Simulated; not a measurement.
Entries from a set of simulations; values are calculated unless marked as measured.

```cif
data_tas2
_symmetry_space_group_name_H-M 'R3m:H'
_symmetry_Int_Tables_number 160
_cell_length_a 3.2934
_cell_length_b 3.2934
_cell_length_c 18.4409
_cell_angle_alpha 90.000
_cell_angle_beta 90.000
_cell_angle_gamma 120.000
_cell_volume 173.23
loop_
_atom_site_label
_atom_site_type_symbol
_atom_site_symmetry_multiplicity
_atom_site_Wyckoff_symbol
_atom_site_fract_x
_atom_site_fract_y
_atom_site_fract_z
_atom_site_occupancy
Ta1 Ta 3 a 0.00000 0.00000 0.16672 1
S1 S 3 a 0.33333 0.66667 0.25137 1
S2 S 3 a 0.33333 0.66667 0.08224 1
_calc_subject 'Lattice dynamics of TaS2 (R3m)'
_calc_method 'DFT PBEsol, scalar-relativistic, plane waves, PAW'
_calc_program 'unnamed code'
_calc_settings_of_one_run 'cutoff 420 eV, 18×18×18 k-mesh, Methfessel-Paxton occupations, smearing width 0.2 eV'
_calc_cost '3 runs, 5.8 min in all on 8 threads of Arm Neoverse V1, shared host (the runs of this entry)'
_calc_notes 'With no gap, or one that is small against the smearing, the frequencies hang on the k mesh and the smearing, most of all near Kohn anomalies. The phonon runs are without spin polarisation, although the cell has an odd electron count. Spin-orbit coupling is left out, which can matter for the heavy elements here. These are harmonic frequencies at zero temperature: anharmonic shifts, linewidths and thermal expansion are left out.'
_calc_space_group_after_relaxation_within_0p01_a 'R3m'
_calc_volume_per_atom '19.2 Å³'
_calc_electronic_character 'no gap on this mesh'
_calc_highest_optical_mode_at_the_zone_centre_no_lo_to_term '393 cm⁻¹'
_calc_lowest_optical_zone_centre_mode '229 cm⁻¹'
_calc_imaginary_modes_at_gamma_the_only_wavevector_solved 'none'
```

[Logs are printed without paths, hosts, clocks, repeated set-up lines and the standing remarks that a program may print on its own settings, such as how far it seeks lower states.]

[Hosts, paths, dates, database ids (printed as entryN), source tags and the programs' standing remarks are cut or masked in the printed files.]
